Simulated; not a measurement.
# BAs (F-43m): energy less the reference against strain, fitted and tested on a withheld row

System: BAs (F-43m), 1 B and 1 As in the cell. From the study “BAs (F-43m): modes against biaxial strain in the (001) plane”.

Method: DFT LDA, scalar-relativistic, plane waves, PAW; PAW set soft_1. Settings shared by all rows: cutoff 420 eV. The PAW files were made for PBE; the program adapts parts of them to the functional of the run, but their partial waves stay those of PBE, an approximation that was not tested in this session. Only the zone centre was solved, so an instability at another wavevector cannot show here.

Stress is positive in compression; energies are extrapolated to zero smearing, and E0 is that at rest; the axis is the normal of the plane; the edges not held and the atoms are relaxed in each cell.

The table, with one value held back:

| strain (%) | energy less the reference (meV/atom) |
| --- | --- |
| -4 | 47.10 |
| -3 | 25.93 |
| -2 | 11.28 |
| -1 | 2.76 |
| 0 | 0.00 |
| 1 | 2.63 |
| 2 | 10.30 |
| 3 | ? |
| 4 | 39.45 |

Choose a law, fit it, and give the withheld energy less the reference (strain = 3 %).

**Law.** Counted from rest, the energy starts with the square of the strain, and a cubic term holds the first anharmonic part. In symbols, E = c2 x² + c3 x³, x in %, with energy less the reference in meV/atom.

**Fit.** Least squares on 7 rows gives c2 = 2.7039 and c3 = -0.059731.

| strain (%) | computed | fit | computed − fit |
| --- | --- | --- | --- |
| -4 | 47.10 | 47.085 | 0.015 |
| -3 | 25.93 | 25.948 | -0.018 |
| -2 | 11.28 | 11.293 | -0.013 |
| -1 | 2.76 | 2.764 | -0.004 |
| 1 | 2.63 | 2.644 | -0.014 |
| 2 | 10.30 | 10.338 | -0.038 |
| 4 | 39.45 | 39.440 | 0.010 |

The cubic term is negative, so stretching costs less than compression of the same size.

**Prediction.** At strain = 3 % the law predicts 22.722 meV/atom. The computed value is 22.67 meV/atom, 0.052 below the prediction. The row lies between fitted rows, so this is an interpolation. The miss is 2.8 times the rms residual of the fit, 0.019.

Measured cost of this study's runs, whether or not they are used above (LDA, BAs, 2 atoms, cutoff 420 eV), all on 4 threads of Intel Xeon at 2.50GHz (Skylake/Cascade Lake), shared host:

| run | k-mesh | runs | wall time |
| --- | --- | --- | --- |
| cell relaxation | 10×10×10 | 1 | 11 s |
| cell relaxation | 12×12×12 | 9 | 10 to 32 s each |
| DFPT phonons | 12×12×12 | 9 | 71 s to 4 min each |

[Hosts, paths, dates, database ids (printed as entryN), source tags and the programs' standing remarks are cut or masked in the printed files.]
